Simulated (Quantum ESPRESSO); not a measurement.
Records of electronic-structure calculations.

```
! title: Fixed-spin-moment curve of CeAg
! method: PBE; plane waves with SSSP 1.3 efficiency PBE potentials, no spin-orbit coupling (and 1 further level or step)
! program: Quantum ESPRESSO 7.5
! settings of one run: SSSP 1.3 efficiency PBE, cutoff 816.34 eV, 8×8×8 k-mesh, 23 bands, fermi-dirac occupations, smearing width 0.1 eV, collinear spin, SCF threshold 4.00e-9, starting moments 1 0 μB
! cost: 11 runs, 18 min in all on 2 MPI ranks of Arm Neoverse V1, shared host (the runs of this entry)
! notes: The run is spin-polarised, with a total moment of 1.19 μB a cell (absolute 1.19). Known weakness: open f shell state may not be lowest. The cell holds one seeded atom, so opposed orders, which may lie lower, cannot form in it. Open 4f shells have many stationary orbital fillings, so the state need not be the lowest, and spin-only moments miss the orbital part. Without a U the 4f states are treated as itinerant, which they seldom are.
! moment of the free run: 1.19 μB a cell
! energy at zero total moment: 52.1 meV a cell over the lowest
! ΔE/ΔM² from the lowest point to 1.34 and to 0.90 μB: 109 and 95 meV/μB²
CELL_PARAMETERS angstrom
3.78000 0.00000 0.00000
0.00000 3.78000 0.00000
0.00000 0.00000 3.78000
ATOMIC_POSITIONS crystal
Ce 0.50000 0.50000 0.50000
Ag 0.00000 0.00000 0.00000
```

[Logs and program files are shortened in this print: banners, set-up blocks, solver, clock and traceback lines can be left out without a mark of their own.]

[Logs are printed without paths, hosts, clocks, repeated set-up lines and the standing remarks that a program may print on its own settings, such as how far it seeks lower states.]

[Hosts, paths, dates, database ids (printed as entryN), source tags and the programs' standing remarks are cut or masked in the printed files.]

[Where a cell is said to come from a database of computed structures, the database is the Materials Project.]
